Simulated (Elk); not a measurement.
**Bands of KMnF3 in the lowest magnetic state tried**

Wanted: the exchange-split electronic structure of KMnF3.

Calculated with Elk 11.2.3 (patched build); PBE with U = 3.30 eV, J = 0.90 eV on Mn d; all-electron APW+lo, Dirac cores, scalar-relativistic bands.

## 1. The structure

Symmetry: Pm-3m, No. 221, cubic system. Conventional cell: a = 4.189 Å, b = 4.189 Å, c = 4.189 Å, α = 90.00°, β = 90.00°, γ = 90.00°. K has 12 F at 2.96 Å nearest. Nearest to Mn lie 6 F at 2.09 Å. Nearest to F lie 2 Mn at 2.09 Å and 4 K at 2.96 Å. Farther neighbours and most contacts between anions are not listed.

## 2. The magnetic state

Bands and densities of states are read from a converged potential, so the magnetic state comes first.

This is the lowest of the starts that converged (ferro +).

The last three numbers of an atom's line are a seed field in its sphere. It points against the wanted moment and shrinks by the factor reducebf each loop.

Contents of elk.in:

```
tasks
  0

xctype
  20

rgkmax
  7.0

nempty
  12

swidth
  0.003

reducebf
  0.6

epsengy
  1e-05

maxscl
  100

lmaxi
  3

spinpol
  .true.

sppath
  './'

avec
  7.91662965389 0.00000000000 0.00000000000
  0.00000000000 7.91662965389 0.00000000000
  0.00000000000 0.00000000000 7.91662965389

atoms
  3
  'K.in'
  1
  0.5000000000 0.5000000000 0.5000000000   0.000000 0.000000 0.000000
  'Mn.in'
  1
  0.0000000000 0.0000000000 0.0000000000   0.000000 0.000000 -0.450000
  'F.in'
  3
  0.5000000000 0.0000000000 0.0000000000   0.000000 0.000000 0.000000
  0.0000000000 0.5000000000 0.0000000000   0.000000 0.000000 0.000000
  0.0000000000 0.0000000000 0.5000000000   0.000000 0.000000 0.000000

ngridk
  6 6 6

dft+u
  1 1
  2 2 0.121273 0.033074
```

Started as:

```console
OMP_NUM_THREADS=2 elk
```

Numbers of over 12 decimals in the logs are rounded to 6 here.

Output:

```text
Warning(gndstate): forces or DFT+U at lmaxo under 8 : 6
  [figures from our tests cut]: type lmaxo 8 and lmaxapw 10

--- INFO.OUT ---
┌─────────────────────────┐
│ Elk code version 11.2.3 │
└─────────────────────────┘

All units are atomic (Hartree, Bohr, etc.)

┌─────────────────────────────────────────────────┐
│ Ground-state run starting from atomic densities │
└─────────────────────────────────────────────────┘

Lattice vectors :
   7.916629654       0.000000000       0.000000000
   0.000000000       7.916629654       0.000000000
   0.000000000       0.000000000       7.916629654

Species : 1 (K)
 parameters loaded from : K.in
 name : potassium
 nuclear charge    :   -19.00000000
 electronic charge :    19.00000000
 atomic mass :    71271.84090
 muffin-tin radius :    2.400000000
 number of radial points in muffin-tin :    993
 inner part over the whole radius :   0.9891652203E-02
 number on inner part of muffin-tin    :    697
 approximate nuclear radius :   0.6514746337E-04
 number of mesh points to nuclear radius :    319
 atomic positions (lattice), magnetic fields (Cartesian) :
  1 :   0.00000000  0.00000000  0.00000000    0.00000000  0.00000000  0.00000000

Species : 2 (Mn)
 parameters loaded from : Mn.in
 name : manganese
 nuclear charge    :   -25.00000000
 electronic charge :    25.00000000
 atomic mass :    100145.9370
 muffin-tin radius :    2.131808087
 number of radial points in muffin-tin :    993
 inner part over the whole radius :   0.9991345988E-02
 number on inner part of muffin-tin    :    698
 approximate nuclear radius :   0.7074591925E-04
 number of mesh points to nuclear radius :    332
 atomic positions (lattice), magnetic fields (Cartesian) :
  1 :   0.50000000  0.50000000  0.50000000    0.00000000  0.00000000 -0.45000000

Species : 3 (F)
 parameters loaded from : F.in
 name : fluorine
 nuclear charge    :   -9.000000000
 electronic charge :    9.000000000
 atomic mass :    34631.97045
 muffin-tin radius :    1.776506740
 number of radial points in muffin-tin :    593
 inner part over the whole radius :   0.9817070410E-02
 number on inner part of muffin-tin    :    408
 approximate nuclear radius :   0.5278478738E-04
 number of mesh points to nuclear radius :    176
 atomic positions (lattice), magnetic fields (Cartesian) :
  1 :   0.00000000  0.50000000  0.50000000    0.00000000  0.00000000  0.00000000
  2 :   0.50000000  0.00000000  0.50000000    0.00000000  0.00000000  0.00000000
  3 :   0.50000000  0.50000000  0.00000000    0.00000000  0.00000000  0.00000000

Total number of atoms per unit cell :    5
Total muffin-tin volume :    168.9425637
 ratio of muffin-tin to unit cell volume :   0.3405007666

Spin treatment :
 spin-polarised
 global magnetic field (Cartesian) :    0.000000000       0.000000000       0.000000000
 collinear magnetisation in z-direction

Number of Bravais lattice symmetries :   48
Number of crystal symmetries         :   48
Crystal has inversion symmetry
Real symmetric eigensolver will be used

k-point grid :      6     6     6
k-point offset :    0.000000000       0.000000000       0.000000000
k-point set is reduced with full crystal symmetry group
Total number of k-points :       20

Muffin-tin radius times maximum |G+k| :    7.000000000
 using average radius
Maximum |G+k| for APW functions       :    3.549217602
Maximum (1/2)|G+k|²                   :    6.298472792
Maximum |G| for potential and density :    12.00000000
Constant for pseudocharge density :    7
 order of it for each species :   14  14  14
 order of it for pair densities of each species (exact exchange by exxq0 0: 14) :   14  11   7
Radial integration step length :    1

G-vector grid sizes :     32    32    32
Number of G-vectors :    14411

Maximum angular momentum used for
 APW functions            :    8
 outer part of muffin-tin :    6
 inner part of muffin-tin :    3

Number of empty states         :     60
Total number of valence states :    166
Total number of core states    :     26

Third-order local-orbitals added for an l without core states : T
Total number of local-orbitals :     64

Exchange-correlation functional :     20     0     0
 Perdew-Burke-Ernzerhof, Phys. Rev. Lett. 77, 3865 (1996)
 gradient requirement :    1
 generalised gradient approximation (GGA)

DFT+U calculation
 fully localised limit (FLL)
 see Phys. Rev. B 52, R5467 (1995)
 species : 2 (Mn), l = 2, U =   0.12127300, J =   0.03307400

Smearing type :    3
 Fermi-Dirac
Smearing width :   0.3000000000E-02
Effective electronic temperature (K) :    947.3250744

Mixing type :    3
 Broyden mixing, J. Phys. A: Math. Gen. 17, L317 (1984)

Kohn-Sham potential initialised from atomic data

┌──────────────────────────────┐
│ Self-consistent loop started │
└──────────────────────────────┘

┌─────────────────┐
│ Loop number : 1 │
└─────────────────┘

Energies :
 Fermi                       :     0.27690890305049E-01
 sum of occupied eigenvalues :     -1183.6050609240
 electron kinetic            :      2083.2201094673
 core electron kinetic       :      1849.1092413914
 Coulomb                     :     -4026.7071661245
 Coulomb potential           :     -3101.9852414365
 nuclear-nuclear             :     -332.15896609180
 electron-nuclear            :     -4296.8126473570
 Hartree                     :      602.26444732426
 Madelung                    :     -2475.7145454063
 xc potential                :     -164.62085815442
 xc effective B-field        :    -0.387932
 external B-field            :      0.000000
 exchange                    :     -114.93066083882
 correlation                 :     -2.790773
 DFT+U                       :     0.182682
 electron entropic           :    -0.10058603775050E-02
 total energy                :     -2061.0268141964
 (external B-field energy excluded from total)

Density of states at Fermi energy :    29.61567000
 (states/Hartree/unit cell)

Estimated indirect band gap :   0.8977081781E-04
 from k-point 10 to k-point 20
Estimated direct band gap   :   0.1845306214E-01
 at k-point 10

Charges :
 core                        :    26.00000000
 valence                     :    45.00000000
 interstitial                :    4.038806357
 muffin-tins (core leakage)
  species : 1 (K)
   atom 1                    :    17.51680461     ( -0.1025029217E-06)
  species : 2 (Mn)
   atom 1                    :    22.98563239     ( -0.2178034570E-06)
  species : 3 (F)
   atom 1                    :    8.819585547     ( -0.2854910881E-06)
   atom 2                    :    8.819585547     ( -0.2854910881E-06)
   atom 3                    :    8.819585547     ( -0.2854910881E-06)
 total in muffin-tins        :    66.96119364
 total calculated charge     :    70.99969873
 total charge                :    71.00000000
 error                       :   0.3012717646E-03

Moments :
 interstitial                :   0.3041814724
 muffin-tins
  species : 1 (K)
   atom 1                    :   0.1781227264E-02
  species : 2 (Mn)
   atom 1                    :    4.347729693
  species : 3 (F)
   atom 1                    :   0.7690065553E-01
   atom 2                    :   0.7690065553E-01
   atom 3                    :   0.7690065553E-01
 total in muffin-tins        :    4.580212886
 total moment                :    4.884394359

[... earlier loops left out ...]

┌──────────────────┐
│ Loop number : 20 │
└──────────────────┘

Energies :
 Fermi                       :     0.162520
 sum of occupied eigenvalues :     -1173.8965103538
 electron kinetic            :      2079.0702104333
 core electron kinetic       :      1848.8574702390
 Coulomb                     :     -4022.7036313482
 Coulomb potential           :     -3101.3171166819
 nuclear-nuclear             :     -332.15896609180
 electron-nuclear            :     -4289.3703353242
 Hartree                     :      598.82567006775
 Madelung                    :     -2472.0450730073
 xc potential                :     -151.23344552020
 xc effective B-field        :    -0.416158
 external B-field            :      0.000000
 exchange                    :     -114.41362713670
 correlation                 :     -2.787699
 DFT+U                       :     0.189962
 electron entropic           :    -0.97551755359373E-08
 total energy                :     -2060.6447852467
 (external B-field energy excluded from total)

Density of states at Fermi energy :   0.8172287156E-04
 (states/Hartree/unit cell)

Estimated indirect band gap :   0.7201403420E-01
 from k-point 20 to k-point 1
Estimated direct band gap   :   0.1378590332
 at k-point 10

Charges :
 core                        :    26.00000000
 valence                     :    45.00000000
 interstitial                :    4.398044392
 muffin-tins (core leakage)
  species : 1 (K)
   atom 1                    :    17.59088427     ( -0.1017797207E-06)
  species : 2 (Mn)
   atom 1                    :    23.05055753     ( -0.2178009542E-06)
  species : 3 (F)
   atom 1                    :    8.653504604     ( -0.2854673196E-06)
   atom 2                    :    8.653504604     ( -0.2854673196E-06)
   atom 3                    :    8.653504604     ( -0.2854673196E-06)
 total in muffin-tins        :    66.60195561
 total calculated charge     :    70.99971713
 total charge                :    71.00000000
 error                       :   0.2828695696E-03

Moments :
 interstitial                :   0.2934476318
 muffin-tins
  species : 1 (K)
   atom 1                    :   0.3608864073E-03
  species : 2 (Mn)
   atom 1                    :    4.517704076
  species : 3 (F)
   atom 1                    :   0.6280453651E-01
   atom 2                    :   0.6280453651E-01
   atom 3                    :   0.6280453651E-01
 total in muffin-tins        :    4.706478572
 total moment                :    4.999926204

┌──────────────────────────────┐
│ Self-consistent loop stopped │
└──────────────────────────────┘

Warning : forces or DFT+U at lmaxo under 8 : 6

Wrote STATE.OUT
```

Run time: 3.1 min. Hardware: 2 threads of Arm Neoverse V2, shared host; peak memory 0.2 GiB.

Spin moment in the muffin-tin sphere by atom:

| atom | spin moment in the muffin-tin sphere (μB) |
| --- | --- |
| K1 | 0.00 |
| Mn2 | 4.52 |
| F3 | 0.06 |
| F4 | 0.06 |
| F5 | 0.06 |

This step gave:

* density of states at the Fermi level: 3.00e-6 states/eV/cell
* moment between the spheres: 0.2934 μB
* magnetization: 5.000 μB
* final state: ferromagnetic

## 3. Bands and density of states

The potential is kept. Point names follow a standard table for this cell's lattice and can differ from other conventions. The density of states is interpolated from the levels on the mesh (so its value at the Fermi level can differ from the smeared one of the ground-state run), and the bands are solved anew along a path of special points.

Changes to elk.in since step 2:

```diff
@@ -1,3 +1,7 @@
 tasks
-  0
+  10
+  20
+  15
+  33
+  73
 
@@ -45,3 +49,3 @@
   1
-  0.0000000000 0.0000000000 0.0000000000   0.000000 0.000000 -0.450000
+  0.0000000000 0.0000000000 0.0000000000   0.000000 0.000000 -0.000450
   'F.in'
@@ -58 +62,22 @@
   2 2 0.121273 0.033074
+
+wplot
+  300 60 1
+  -0.35000 0.25000
+
+plot1d
+  7 84
+  0.00000000 0.00000000 0.00000000
+  0.00000000 0.50000000 0.00000000
+  0.50000000 0.50000000 0.00000000
+  0.00000000 0.00000000 0.00000000
+  0.50000000 0.50000000 0.50000000
+  0.00000000 0.50000000 0.00000000
+  0.50000000 0.50000000 0.50000000
+
+plot3d
+  0 0 0
+  1 0 0
+  0 1 0
+  0 0 1
+  21 21 21
```

Started as:

```console
OMP_NUM_THREADS=2 elk
```

Output:

```text
┌─────────────────────────────────┐
│ Elk code version 11.2.3 started │
└─────────────────────────────────┘

Info(readinput): the functional depends on the density's gradient
 muffin-tin radial points multiplied by    2.00000
 (not where nrmtscf is given)

┌───────────────────┐
│ Current task : 10 │
└───────────────────┘
Info(checkmt): changed muffin-tin radius of species 2 (Mn) from   2.4000 to   2.1318
Info(checkmt): changed muffin-tin radius of species 3 (F) from   2.0000 to   1.7765

Info(findsymcrys): atomic basis shift (lattice) :
  0.5000000000      0.5000000000      0.5000000000
See GEOMETRY.OUT for new atomic positions

Info(writedos):
 Total density of states written to TDOS.OUT

 Partial density of states written to PDOS_Sss_Aaaaa.OUT
 for all species and atoms

 Spin-quantisation axis :    0.000000000       0.000000000       1.000000000

 Eigenvalues of a random matrix symmetrised with the site
 symmetries in the Yₗₘ basis written to ELMIREP.OUT for all
 species and atoms. Degenerate eigenvalues correspond to
 irreducible representations of each site symmetry group

 Interstitial density of states written to IDOS.OUT

 Fermi energy is at zero in plots

 DOS units are states/Hartree/unit cell

┌───────────────────┐
│ Current task : 20 │
└───────────────────┘

Info(bandstr):
 Band structure plot written to BAND.OUT

 Fermi energy is at zero in plot

 Vertex location lines written to BANDLINES.OUT

┌───────────────────┐
│ Current task : 15 │
└───────────────────┘

Info(writelsj):
 muffin-tin L, S and J expectation values written to LSJ.OUT

┌───────────────────┐
│ Current task : 33 │
└───────────────────┘

Info(rhoplot): 3D density plot written to RHO3D.OUT

┌───────────────────┐
│ Current task : 73 │
└───────────────────┘

Info(vecplot):
 3D magnetisation density written to MAG3D.OUT

┌──────────────────┐
│ Elk code stopped │
└──────────────────┘
```

It took 68 s on 2 threads; peak memory 0.34 GiB.

Electronic bands along the path, in eV, zero at the Fermi level; # counts the bands kept:

| point | up #12 | up #13 | up #14 | up #15 | down #10 | down #11 | down #12 | down #13 |
| --- | --- | --- | --- | --- | --- | --- | --- | --- |
| Γ | -4.00 | -3.47 | -3.47 | 0.86 | 1.43 | 2.12 | 2.12 | 2.12 |
| 0.55 of the way | -3.58 | -3.47 | -2.67 | 2.02 | 2.17 | 2.40 | 2.42 | 2.42 |
| X | -3.32 | -3.32 | -2.28 | 3.83 | 2.22 | 2.66 | 2.67 | 3.01 |
| 0.45 of the way | -3.21 | -3.11 | -1.79 | 4.16 | 2.40 | 2.66 | 2.81 | 3.07 |
| M | -3.05 | -2.97 | -1.10 | 4.96 | 2.65 | 2.65 | 3.00 | 3.09 |
| halfway | -3.43 | -3.14 | -2.21 | 2.61 | 2.39 | 2.42 | 2.60 | 2.86 |
| Γ | -4.00 | -3.47 | -3.47 | 0.86 | 1.43 | 2.12 | 2.12 | 2.12 |
| halfway | -3.40 | -2.23 | -2.22 | 3.17 | 2.60 | 2.61 | 2.61 | 3.66 |
| R | -3.02 | -1.10 | -1.10 | 4.87 | 3.05 | 3.06 | 3.06 | 4.56 |
| halfway | -3.18 | -2.23 | -1.57 | 4.44 | 2.61 | 2.81 | 2.87 | 3.66 |
| X | -3.32 | -3.32 | -2.28 | 3.83 | 2.22 | 2.66 | 2.67 | 3.01 |
| 0.47 of the way | -3.19 | -2.35 | -1.63 | 4.39 | 2.57 | 2.79 | 2.84 | 3.59 |
| R | -3.02 | -1.10 | -1.10 | 4.87 | 3.05 | 3.06 | 3.06 | 4.56 |

The density of states has structure finer than the step of the table below, so its rows give means over 0.5 eV, whole bins alone (the curve runs from -9.52 to 6.75 eV). Peaks (eV: height): up -7.35: 4.15, -6.48: 2.86, -5.82: 6.84, -3.32: 6.81; down -6.91: 9.36, -6.04: 4.41, -5.61: 7.93, 2.67: 6.48; K1 p up -6.75: 0.0258, -5.88: 0.0316, 5.44: 0.0319, 6.10: 0.0375; K1 p down -6.86: 0.0259, -6.37: 0.0293, 5.71: 0.0462, 6.31: 0.0336; Mn2 d up -3.32: 5.41.

The density of states by energy, zero at the Fermi level; means over each step; 7 of 8 lines; values in states/eV/cell:

| energy (eV) | up | down | K1 p up | K1 p down | Mn2 d up | Mn2 d down | F3 p up |
| --- | --- | --- | --- | --- | --- | --- | --- |
| -9.0 | 0.0482 | 0 | 0 | 0 | 7.1e-4 | 0 | 0.0105 |
| -8.5 | 1.27 | 0.0613 | 5.5e-4 | 0 | 0.106 | 9.3e-5 | 0.274 |
| -8.0 | 1.76 | 0.917 | 0.00209 | 8.6e-5 | 0.338 | 0.0113 | 0.367 |
| -7.5 | 3.09 | 0.996 | 0.0102 | 0.00173 | 0.292 | 0.0190 | 0.716 |
| -7.0 | 2.24 | 4.65 | 0.0222 | 0.0164 | 0.231 | 0.174 | 0.487 |
| -6.5 | 2.68 | 2.42 | 0.0193 | 0.0248 | 0.285 | 0.0423 | 0.614 |
| -6.0 | 3.80 | 3.70 | 0.0180 | 0.0217 | 0.118 | 0.0353 | 1.00 |
| -5.5 | 3.09 | 5.01 | 0.00405 | 0.0114 | 0.0223 | 0.0144 | 0.879 |
| -5.0 | 0.0224 | 0.247 | 0 | 4.2e-5 | 1.0e-5 | 3.4e-5 | 0.00685 |
| -4.5 | 0 | 0 | 0 | 0 | 0 | 0 | 0 |
| -4.0 | 0.586 | 0 | 2.4e-5 | 0 | 0.498 | 0 | 0.0111 |
| -3.5 | 4.11 | 0 | 9.3e-4 | 0 | 3.30 | 0 | 0.171 |
| -3.0 | 2.61 | 0 | 8.9e-4 | 0 | 2.11 | 0 | 0.108 |
| -2.5 | 0.822 | 0 | 1.3e-4 | 0 | 0.633 | 0 | 0.0408 |
| -2.0 | 0.875 | 0 | 2.7e-4 | 0 | 0.631 | 0 | 0.0595 |
| -1.5 | 0.875 | 0 | 1.0e-4 | 0 | 0.605 | 0 | 0.0801 |
| -1.0 | 0.121 | 0 | 0 | 0 | 0.0821 | 0 | 0.0115 |
| -0.5 | 0 | 0 | 0 | 0 | 0 | 0 | 0 |
| 0.0 | 0 | 0 | 0 | 0 | 0 | 0 | 0 |
| 0.5 | 0 | 0 | 0 | 0 | 0 | 0 | 0 |
| 1.0 | 0.00894 | 0 | 2.7e-5 | 0 | 0 | 0 | 7.0e-5 |
| 1.5 | 0.0744 | 0.00691 | 5.3e-4 | 1.9e-5 | 1.0e-4 | 6.6e-5 | 0.00123 |
| 2.0 | 0.117 | 0.366 | 0.00132 | 9.6e-4 | 3.3e-4 | 0.201 | 0.00289 |
| 2.5 | 0.178 | 4.22 | 0.00271 | 0.00367 | 9.1e-4 | 3.32 | 0.00576 |
| 3.0 | 0.251 | 2.95 | 0.00497 | 0.00809 | 0.00186 | 2.21 | 0.00955 |
| 3.5 | 0.355 | 1.60 | 0.00882 | 0.00635 | 0.00365 | 1.15 | 0.0150 |
| 4.0 | 0.464 | 1.37 | 0.0120 | 0.00619 | 0.00515 | 0.879 | 0.0208 |
| 4.5 | 0.588 | 0.787 | 0.00963 | 0.00743 | 0.00450 | 0.322 | 0.0257 |
| 5.0 | 0.666 | 0.461 | 0.00904 | 0.00881 | 0.00251 | 0.0292 | 0.0231 |
| 5.5 | 1.65 | 1.70 | 0.0239 | 0.0344 | 0.00663 | 0.167 | 0.0484 |
| 6.0 | 1.28 | 1.62 | 0.0256 | 0.0268 | 0.00410 | 0.0763 | 0.0345 |

## 4. Results

| Item | Value |
| --- | --- |
| state | ferromagnetic |
| largest moment | 4.52 μB |

In words: Right at the Fermi level (the table gives means over its steps) the density of states is 0 states/eV a cell for spin up and 0 for spin down: a gap in both channels. Within the window shown, the centres of the Mn2 d states of the two spins lie 6.4 eV apart, a rough measure of the splitting of the spins, to which the U adds. The state is the lowest of the starts that converged; no opposed start was among them. These are Kohn–Sham levels without spin–orbit coupling. With a GGA and lmaxo under 10 this build's totals carry angular errors that reach some ten meV an atom in oxides, so smaller differences are in doubt.

[Logs and program files are shortened in this print: banners, set-up blocks, solver, clock and traceback lines can be left out without a mark of their own.]

[Logs are printed without paths, hosts, clocks, repeated set-up lines and the standing remarks that a program may print on its own settings, such as how far it seeks lower states.]

[Hosts, paths, dates, database ids (printed as entryN), source tags and the programs' standing remarks are cut or masked in the printed files.]

[Where a cell is said to come from a database of computed structures, the database is the Materials Project.]
